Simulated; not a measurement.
**Vibrations at H_i in Li9S3N (Pm-3m)**

Which modes are local to H_i in Li9S3N (Pm-3m), and how do they shift with mass?

Program: an electronic-structure code. Level of theory: plane-wave PAW DFT, PBEsol; finite-displacement force constants among the atoms nearest to a defect, the others at rest. Results are calculated unless marked as measured.

**1. Starting point**

The cell holds 79 atoms: 54 Li, 18 S, 6 N and 1 H. Its edges and angles: a = 12.197 Å, b = 7.714 Å, c = 10.909 Å, α = 90.0°, β = 90.0°, γ = 108.4°. It derives from Li9S3N (space group Pm-3m). Nearest the centre at fractional (0.563, 0.782, 0.441): H79 at 1.01 Å, S69 at 1.36 Å, Li26 at 1.36 Å, Li44 at 2.30 Å, Li21 at 2.48 Å, Li24 at 2.60 Å, Li3 at 2.69 Å, N77 at 2.73 Å. The cell carries charge +1.

The cell's shortest repeat is 7.7 Å.

**2. Vibrational modes, charge +1**

Forces under small displacements give the force constants. A mode that lives on the defect needs only the atoms around it, at up to six displacements each.

The 6 atoms nearest to the defect's light atom are displaced in turn, the others stay at rest.

Input file phon.qp1/input.yaml:

```yaml
crystal:
  lattice:
    - [10.90945604, 5.45472802, 0.0]
    - [-5.45472802, 5.45472802, 0.0]
    - [0.0, 0.0, 10.90945604]
  atoms:
    - { symbol: Li, position: [0.00044979487, 0.21999887946, 0.39245991875] }
    - { symbol: Li, position: [0.32813064674, 0.89165234485, 0.39269386706] }
    - { symbol: Li, position: [0.67296352324, 0.53994957647, 0.384503178] }
    - { symbol: Li, position: [0.14333224266, 0.07315159962, 0.10798449308] }
    - { symbol: Li, position: [0.47723191493, 0.74200913346, 0.1073452338] }
    - { symbol: Li, position: [0.81117674131, 0.40393098738, 0.10833418872] }
    - { symbol: Li, position: [0.18977331587, 0.59486684636, 0.38889687387] }
    - { symbol: Li, position: [0.51817605466, 0.26430771885, 0.39068286108] }
    - { symbol: Li, position: [0.86527050202, 0.92638834298, 0.38188439003] }
    - { symbol: Li, position: [0.00081176078, 0.78259175629, 0.10591957457] }
    - { symbol: Li, position: [0.33391037363, 0.45148291583, 0.10645546078] }
    - { symbol: Li, position: [0.6652823202, 0.11703884138, 0.10601707389] }
    - { symbol: Li, position: [-0.00045953111, 0.21729968007, 0.10652052582] }
    - { symbol: Li, position: [0.33244635162, 0.88602277315, 0.10588177086] }
    - { symbol: Li, position: [0.66832477353, 0.55212312706, 0.10589909039] }
    - { symbol: Li, position: [0.189918409, 0.59534742527, 0.10801100195] }
    - { symbol: Li, position: [0.52218077881, 0.26502665203, 0.10820095927] }
    - { symbol: Li, position: [0.85661501941, 0.92710361353, 0.10760779333] }
    - { symbol: Li, position: [0.00314038156, 0.50293673773, 0.2462418354] }
    - { symbol: Li, position: [0.33008256774, 0.16625068136, 0.2458482959] }
    - { symbol: Li, position: [0.66730751739, 0.83465041144, 0.24182575018] }
    - { symbol: Li, position: [0.00323332667, 0.77856088946, 0.39269147573] }
    - { symbol: Li, position: [0.33219836703, 0.44685272287, 0.39241671261] }
    - { symbol: Li, position: [0.66254938169, 0.12441730483, 0.38672549877] }
    - { symbol: Li, position: [0.14268753805, 0.07276393929, 0.38892926188] }
    - { symbol: Li, position: [0.46246511953, 0.7428231975, 0.37697048717] }
    - { symbol: Li, position: [0.81637526727, 0.40239129892, 0.39092668994] }
    - { symbol: S, position: [-0.00022479245, 0.49866391518, -0.00080948511] }
    - { symbol: S, position: [0.33357702331, 0.1699570601, -0.00079039134] }
    - { symbol: S, position: [0.66662696939, 0.83439063784, -0.000788763] }
    - { symbol: S, position: [0.16683517083, 0.33430430415, 0.24913847025] }
    - { symbol: S, position: [0.49756903958, 0.00456176601, 0.24933460399] }
    - { symbol: S, position: [0.8357520059, 0.6646242983, 0.24913598951] }
    - { symbol: S, position: [0.16659979612, 0.83420715716, 0.24875226424] }
    - { symbol: S, position: [0.50300090739, 0.50822382164, 0.25276025321] }
    - { symbol: S, position: [0.83035855726, 0.16056522512, 0.25197412974] }
    - { symbol: "N", position: [-0.00035522993, 4.046253e-05, -0.0007902273] }
    - { symbol: "N", position: [0.33401505747, 0.66887099597, -0.0008028278] }
    - { symbol: "N", position: [0.6666010348, 0.33454111125, -0.00078266899] }
    - { symbol: Li, position: [-0.00043676759, 0.21732921322, 0.89192894893] }
    - { symbol: Li, position: [0.33248453368, 0.88600589934, 0.8924564059] }
    - { symbol: Li, position: [0.66830085383, 0.55212841531, 0.89255878126] }
    - { symbol: Li, position: [0.14275315451, 0.07278102948, 0.60934402264] }
    - { symbol: Li, position: [0.46188810396, 0.74248649643, 0.62213731806] }
    - { symbol: Li, position: [0.81638469745, 0.40236101804, 0.60748095793] }
    - { symbol: Li, position: [0.18990254738, 0.59538679375, 0.89039797083] }
    - { symbol: Li, position: [0.52217844379, 0.26496721624, 0.89026490185] }
    - { symbol: Li, position: [0.85664800999, 0.92716416783, 0.89076243901] }
    - { symbol: Li, position: [0.00317335934, 0.77869163279, 0.60588991182] }
    - { symbol: Li, position: [0.33208029414, 0.44652747682, 0.60566368075] }
    - { symbol: Li, position: [0.66260140869, 0.12430981998, 0.61164494498] }
    - { symbol: Li, position: [0.00045577944, 0.21985941758, 0.60609702779] }
    - { symbol: Li, position: [0.32808636657, 0.89190623337, 0.60538306961] }
    - { symbol: Li, position: [0.67295678266, 0.53973187203, 0.61402678347] }
    - { symbol: Li, position: [0.18985945865, 0.59497569813, 0.60972116893] }
    - { symbol: Li, position: [0.51815356514, 0.26416582166, 0.60764861208] }
    - { symbol: Li, position: [0.86500524821, 0.92633723533, 0.61625114256] }
    - { symbol: Li, position: [0.00308212339, 0.50279735044, 0.75213364054] }
    - { symbol: Li, position: [0.33006656456, 0.16625725793, 0.75259086834] }
    - { symbol: Li, position: [0.66734086895, 0.83475536425, 0.75669710016] }
    - { symbol: Li, position: [0.00081415072, 0.78258990372, 0.89248713091] }
    - { symbol: Li, position: [0.33387881478, 0.45150488211, 0.89188725348] }
    - { symbol: Li, position: [0.66533992455, 0.11709531115, 0.8924387914] }
    - { symbol: Li, position: [0.14333807641, 0.07315075201, 0.89043533706] }
    - { symbol: Li, position: [0.47729474743, 0.74201020811, 0.891269209] }
    - { symbol: Li, position: [0.81117617949, 0.40399611783, 0.89006744834] }
    - { symbol: S, position: [0.00244596378, 0.49969507092, 0.49927924853] }
    - { symbol: S, position: [0.33117026022, 0.16906785526, 0.49910254687] }
    - { symbol: S, position: [0.6671359017, 0.83456578959, 0.49909363113] }
    - { symbol: S, position: [0.16687019371, 0.33426673119, 0.74926162954] }
    - { symbol: S, position: [0.49760552407, 0.00460089055, 0.7490827421] }
    - { symbol: S, position: [0.83569275954, 0.66469136592, 0.7492740996] }
    - { symbol: S, position: [0.16665073123, 0.83431432775, 0.74964105295] }
    - { symbol: S, position: [0.50296709242, 0.50814788197, 0.74558989576] }
    - { symbol: S, position: [0.8304083767, 0.16065875528, 0.74650256309] }
    - { symbol: "N", position: [-0.00068188113, -0.00175478805, 0.49918853008] }
    - { symbol: "N", position: [0.33360609851, 0.6701214571, 0.49925926175] }
    - { symbol: "N", position: [0.6676275615, 0.33412708681, 0.49920557838] }
    - { symbol: H, position: [0.56876462961, 0.68339547734, 0.49994356678] }
  host:
    repeats: [1, 1, 2]
    atoms:
      - { symbol: Li, position: [0.0, 0.21696274, 0.78303726] }
      - { symbol: Li, position: [0.33333333, 0.8836294, 0.78303726] }
      # ... 37 more atoms of the perfect host
total_charge: 1
basis:
  ecutwfc: 420
  xc_grid: 2
hamiltonian:
  xc: pbesol
kpoints:
  mp_grid: { grid: [1, 1, 1] }
scf:
  occupations: { method: fermi_dirac, width: 0.01 }
  max_iter: 100
output: {}
checkpoint:
  read: "../qp1.relax_smeared.run"
  write: "../phon.qp1.run"
  compress: false
  write_wavefunctions: false
  write_every: 100000
phonons:
  supercell: [1, 1, 1]
  displaced_sites: [2, 25, 43, 53, 68, 78]
```

Started as:

```sh
dft run input.yaml --threads 4 --pin off --max-ram 7536MiB --backend cpu --events-out ev --progress --plain --runs-dir out
```

Numbers of over 12 decimals in the logs are rounded to 6 here.

Log:

```text
[... repeated set-up lines and file paths are left out, and long positions are rounded to six places ...]
Engine: dft, x86_64-unknown-linux-gnu
Pseudopotentials: kind: paw
Pseudopotential: Li, paw, valence charge 3, recommended cutoff 420 eV (normal), Li.paw
Pseudopotential: S, paw, valence charge 6, recommended cutoff 420 eV (normal), S.paw
Pseudopotential: N, paw, valence charge 5, recommended cutoff 420 eV (normal), N.paw
Pseudopotential: H, paw, valence charge 1, recommended cutoff 420 eV (normal), H.paw
Functional definition: PBEsol
  exchange = pbesol_x
  correlation = pbesol_c
Crystal: 79 atoms, lattice volume = 973.802 Å³
Basis set: ecut = 420 eV, 19067 PW (Γ), exchange–correlation on 180×108×150 points (8 copies of the dense FFT grid, shifted against one another)
Bands: 229, of which v1, the nominal top of the filled ones, is band 150 counted from 1 (149 counted from 0)
Symmetry: 1 space group operations
k-points: 1
Non-local potential: Li, projectors of the file, l = 0: 3, l = 1: 2, l = 2: 1
Non-local potential: S, projectors of the file, l = 0: 2, l = 1: 2, l = 2: 2
Non-local potential: N, projectors of the file, l = 0: 2, l = 1: 2, l = 2: 1
Non-local potential: H, projectors of the file, l = 0: 2, l = 1: 1
PAW form: soft (Blöchl's): semilocal exchange-correlation on the pseudo side does not see the compensation charge
PAW frozen core: S, regenerated for the run's functional, and the local potential with it (the file was generated under x = pbe(κ = 0.804, μ = 0.219515), c = pbe(β = 0.066725))
PAW frozen core: N, regenerated for the run's functional, and the local potential with it (the file was generated under x = pbe(κ = 0.804, μ = 0.219515), c = pbe(β = 0.066725))
PAW one-centre angular grid: Li, 110 points (default); XC on 64 Gauss nodes
PAW one-centre angular grid: S, 110 points (default); XC on 64 Gauss nodes
PAW one-centre angular grid: N, 110 points (default); XC on 64 Gauss nodes
PAW one-centre angular grid: H, 110 points (default); XC on 64 Gauss nodes
Initial density: read from a saved state, or passed on in memory by an earlier SCF of this step, an earlier step, the calling program or the single point that the run made first
Stability of the state it starts from, as read at its close in the unpolarized treatment: not read negative (Ritz values of 1 − χ₀K, real part plus size of imaginary part, from 1.1 to 1.4, by its mixing steps under no symmetry)
Initial wavefunctions: those read from a saved state, or passed on in memory by an earlier step or the calling program
Functional: x = pbesol(κ = 0.804, μ = 0.123457), c = pbesol(β = 0.046)
iter 1 solved again at ethr=1.00e-12 eV; its pass at ethr=3.10e-3 eV (dr2=1.35e-10 eV) is discarded
SCF iter   1: F=—  HF=-29260.002736 eV  |F-HF|=—  |Δ(HF+E_count)|=         —  Δρ=7.94e-8  dr2=7.49e-11  ethr=1.00e-12  ⟨swp⟩=2.0  Hψ=786  notcnv=0
preconditioner: auto → Resta (q_TF=auto, 2.242 Å⁻¹)  ε∞=3.6  [insulator: Δε(μ)=1.907 eV  Ē_g=10.309 eV  σ=0.010 eV  W_gap=1.00  n_scr=176 (ndim 8)  ℏωp=16.5 eV  f_vac=0.000  D(μ)=0.00/eV (n_scr^D=0)  ε∞_Penn≈3.6]
SCF iter   2: F=-29260.002736 eV  HF=-29260.002736 eV  |F-HF|=3.64e-12  |Δ(HF+E_count)|=  1.46e-11  Δρ=4.39e-8  dr2=2.55e-11  ethr=1.00e-12  ⟨swp⟩=2.0  Hψ=612  notcnv=0
SCF 1 converged in 2 iterations: F = -29260.002736 eV  dr2 = 2.55e-11
[...]
SCF 2 converged in 7 iterations: F = -29260.002725 eV  dr2 = 8.63e-13
[...]
SCF 3 converged in 10 iterations: F = -29260.002717 eV  dr2 = 1.45e-16
[...]
SCF 4 converged in 7 iterations: F = -29260.002728 eV  dr2 = 8.73e-13
[...]
SCF 5 converged in 10 iterations: F = -29260.002718 eV  dr2 = 1.53e-16
[...]
SCF 6 converged in 7 iterations: F = -29260.002722 eV  dr2 = 9.80e-13
[...]
SCF 7 converged in 10 iterations: F = -29260.002727 eV  dr2 = 1.47e-16
[...]
SCF 8 converged in 7 iterations: F = -29260.002723 eV  dr2 = 8.93e-13
[...]
SCF 9 converged in 10 iterations: F = -29260.002719 eV  dr2 = 1.46e-16
[...]
SCF 10 converged in 7 iterations: F = -29260.002725 eV  dr2 = 8.94e-13
[...]
SCF 11 converged in 10 iterations: F = -29260.002721 eV  dr2 = 1.56e-16
[...]
SCF 12 converged in 7 iterations: F = -29260.002723 eV  dr2 = 1.14e-12
[...]
SCF 13 converged in 10 iterations: F = -29260.002726 eV  dr2 = 1.53e-16
[...]
SCF 14 converged in 7 iterations: F = -29260.002730 eV  dr2 = 1.09e-12
[...]
SCF 33 converged in 10 iterations: F = -29260.002721 eV  dr2 = 1.55e-16
[...]
SCF 34 converged in 7 iterations: F = -29260.002722 eV  dr2 = 9.09e-13
[...]
SCF 35 converged in 10 iterations: F = -29260.002726 eV  dr2 = 1.49e-16
[...]
SCF 36 converged in 7 iterations: F = -29260.002724 eV  dr2 = 1.16e-12
[...]
SCF 37 converged in 10 iterations: F = -29260.002726 eV  dr2 = 1.49e-16
SCF converged after 2 iterations
Free energy (F): -29260.002736 eV
Harris-Foulkes:  -29260.002736 eV  (|F-HF|=3.64e-12)
Internal energy: -29260.002736 eV  (E = F + TS)
E sigma→0 (E₀):  -29260.002736 eV
Fermi energy:    4.755296 eV
--- Per-component energies (eV) ---
  E_band       = -4450.450768
  E_kinetic    = 3955.495086
  E_local      = -9564.978955  (includes V_loc(G=0)·N_el)
  E_nonlocal   = -1001.489555
  E_hartree    = 2913.112607
  E_xc         = -2704.057713
  E_vxc        = -2830.525852  (∫ρ·V_xc dr)
  E_paw        = -12308.687962  (= ΣΔE_a)
  E_vpaw       = -835.177275  (= ΣTr[D̂ρ^β])
  E_aug_tail   = 0.000561  (compensation charges beyond the density's cutoff)
  E_ewald      = -10550.680485
  E_core_change = 1.283680  (= ΣΔE_core)
  E_smearing   = -0.000000  (= −TS)
  E_closure    = -0.000000  (closes the sum)
  E_deformation_potential = 14.075300  (in the stress; not in F)
  Σ components = -29260.002736   (vs F -29260.002736, Δ=0.00e0)
--- Forces (eV/Å), atoms counted from 1 ---
  atom   1  Li     0.00010026     0.00017316    -0.00070027
  atom   2  Li    -0.00013589    -0.00021906    -0.00023540
  atom   3  Li     0.00048599    -0.00079697    -0.00035465
  [... 17 atoms left out ...]
  atom  21  Li    -0.00039660     0.00020376     0.00011708
  [... 2 atoms left out ...]
  atom  24  Li     0.00001872    -0.00015965    -0.00069145
  [... 1 atom left out ...]
  atom  26  Li     0.00066617     0.00088574    -0.00051987
  [... 5 atoms left out ...]
  atom  32  S     -0.00060823    -0.00001274     0.00029129
  [... 2 atoms left out ...]
  atom  35  S      0.00023458    -0.00012933    -0.00001193
  [... 8 atoms left out ...]
  atom  44  Li     0.00172001     0.00208398    -0.00108403
  [... 24 atoms left out ...]
  atom  69  S      0.00016879     0.00479902     0.00051038
  [... 7 atoms left out ...]
  atom  77  N     -0.00051495    -0.00081652    -0.00032903
  [... 1 atom left out ...]
  atom  79  H     -0.00070599    -0.00508612    -0.00042668
  max |Σ_I F_I| component: 6.34e-6 eV/Å
--- Band table (eV) ---
  k-point 0: bands = ["-41.5666", "-41.5647", "-41.4867", "-41.4863", [... 221 left out ...] "11.8484", "11.9021", "11.9261", "11.9319"]
--- Phonons: 36 displaced members + reference (amplitude 0.0025 Å, Σ member SCF iterations 306) ---
  symmetry images taken by strict's conditions (phonons.symmetry_images: auto; settled by no image being taken that strict refuses)
  force constants formed among 6 of 79 sites (Li 2, Li 25, Li 43, Li 53, S 68, H 78); the other 73 at rest. The modes move the named sites alone.
  the frequencies, the zero-point energy and the sums are of the block with the acoustic sum rule laid on its rows. Row sums over every site: 9.9e-5 eV/Å² at the most
  transpose residual: 1.1e-4 eV/Å²
  largest component of a force at the reference: 5.1e-3 eV/Å on a named site, 1.3e-3 eV/Å on a site at rest
  frequencies among the named sites at Γ of the cell (cm⁻¹): 137.99 140.03 176.11 207.02 248.84 267.36 378.10 381.32 398.15 406.56 422.17 436.03 449.48 459.84 481.48 602.68 616.21 2260.77
  unstable modes among the named sites: 0
  frequencies as built, with no sum rule (cm⁻¹): 137.99 140.03 176.10 207.02 248.84 267.36 378.10 381.32 398.15 406.56 422.17 436.03 449.48 459.84 481.48 602.67 616.22 2260.77
  zero-point energy: 0.525081 eV/cell   skipped modes (ω ≤ 0): 0
  not written: the harmonic force-constant file, the file of eigenvectors (these modes' are written with the force constants), the density of states and the dispersion, which are of every site
```

The job ended after 91 s (4 threads of Intel Xeon Platinum 8559C (Emerald Rapids), shared host; peak memory 1.2 GiB).

Frequencies (cm⁻¹): 138, 140, 176, 207, 249, 267, 378, 381, 398, 407, 422, 436, 449, 460, 481, 603, 616, 2261.

The highest modes, neighbours within 0.3 cm⁻¹ together, with the atoms that hold the largest share of the mass-weighted motion:

| mode (cm⁻¹) | modes | mostly on | share |
| --- | --- | --- | --- |
| 2261 | 1 | H79 | 0.97 |
| 616 | 1 | H79 | 0.74 |
| 603 | 1 | H79 | 0.72 |
| 481 | 1 | 2 Li atoms | 0.95 |
| 460 | 1 | 4 Li atoms | 0.96 |
| 449 | 1 | 4 Li atoms | 0.99 |
| 436 | 1 | 2 Li atoms | 0.97 |
| 422 | 1 | 4 Li atoms | 1.00 |
| 407 | 1 | 4 Li atoms | 0.95 |
| 398 | 1 | 4 Li atoms | 0.98 |
| 381 | 1 | 4 Li atoms | 0.87 |
| 378 | 1 | 4 Li atoms | 1.00 |

Displacements in the mode at 2261 cm⁻¹, the longest set to 1:

| atom | x | y | z |
| --- | --- | --- | --- |
| H79 | -0.16 | -0.99 | 0.01 |
| S69 | 0.01 | 0.03 | 0.00 |

The same force constants with one atom's mass changed (harmonic; one of equivalent atoms and modes; a selection: the three modes with most weight on each atom were tried, and rows pass where the shift fits the atom's share). 0.113 u is the muon, whose zero-point motion makes the harmonic value poor.

| atom | mass (u) | new mass (u) | mode (cm⁻¹) | with the new mass (cm⁻¹) | old over new |
| --- | --- | --- | --- | --- | --- |
| H79 | 1.008 | 0.113 | 2261 | 6645 | 0.340 |
| H79 | 1.008 | 2.014 | 2261 | 1625 | 1.392 |
| H79 | 1.008 | 2.014 | 616 | 509 | 1.211 |
| H79 | 1.008 | 2.014 | 603 | 498 | 1.211 |
| H79 | 1.008 | 3.016 | 2261 | 1348 | 1.677 |
| Li44 | 6.940 | 6.015 | 460 | 477 | 0.963 |
| Li44 | 6.940 | 6.015 | 436 | 444 | 0.983 |
| Li44 | 6.940 | 6.015 | 207 | 213 | 0.972 |
| S69 | 32.060 | 33.968 | 176 | 171 | 1.027 |
| S69 | 32.060 | 33.968 | 140 | 136 | 1.028 |
| S69 | 32.060 | 33.968 | 138 | 134 | 1.029 |

**3. Outcome**

```json
{
 "atoms displaced": "6",
 "highest modes": "2261, 616, 603, 481 cm⁻¹",
 "highest mode lies on": "H79, share 0.97"
}
```

The highest mode among the displaced atoms lies at 2261 cm⁻¹, with a share of 0.97 on H79. More than 3 % above the host's highest zone-centre mode (586 cm⁻¹, from a linear-response run of the host's unit cell, which may be at another functional or a lower cutoff, so it is good to some per cent) lie 2261 cm⁻¹ (H79), 616 cm⁻¹ (H79). A mode above the host's spectrum can't spread into the crystal, and holding atoms can only lower the highest mode, so that one is local unless the host has higher modes off the zone centre. In the relaxed cell the nearest neighbours of H79 are S69 at 1.38 Å, Li44 at 2.01 Å and Li26 at 2.02 Å. Deuterium moves the 2261 cm⁻¹ mode to 1625 cm⁻¹, a ratio of 1.392 against √2 = 1.414 for a hydrogen on a fixed wall. These values are harmonic: anharmonicity lowers a free stretch of hydrogen by some per cent, and for hydrogen in a short hydrogen bond or a bridge it is much larger. Limits: harmonic modes at zero temperature, the far atoms held, one cell of 79 atoms sampled at the zone centre, and PBEsol's own bond lengths, which move frequencies by a few per cent.

[Logs are printed without paths, hosts, clocks, repeated set-up lines and the standing remarks that a program may print on its own settings, such as how far it seeks lower states.]

[Hosts, paths, dates, database ids (printed as entryN), source tags and the programs' standing remarks are cut or masked in the printed files.]

[For some hosts the program warned that the k-mesh of the response run may be too coarse for force constants and the static dielectric constant; such warnings are not shown here.]
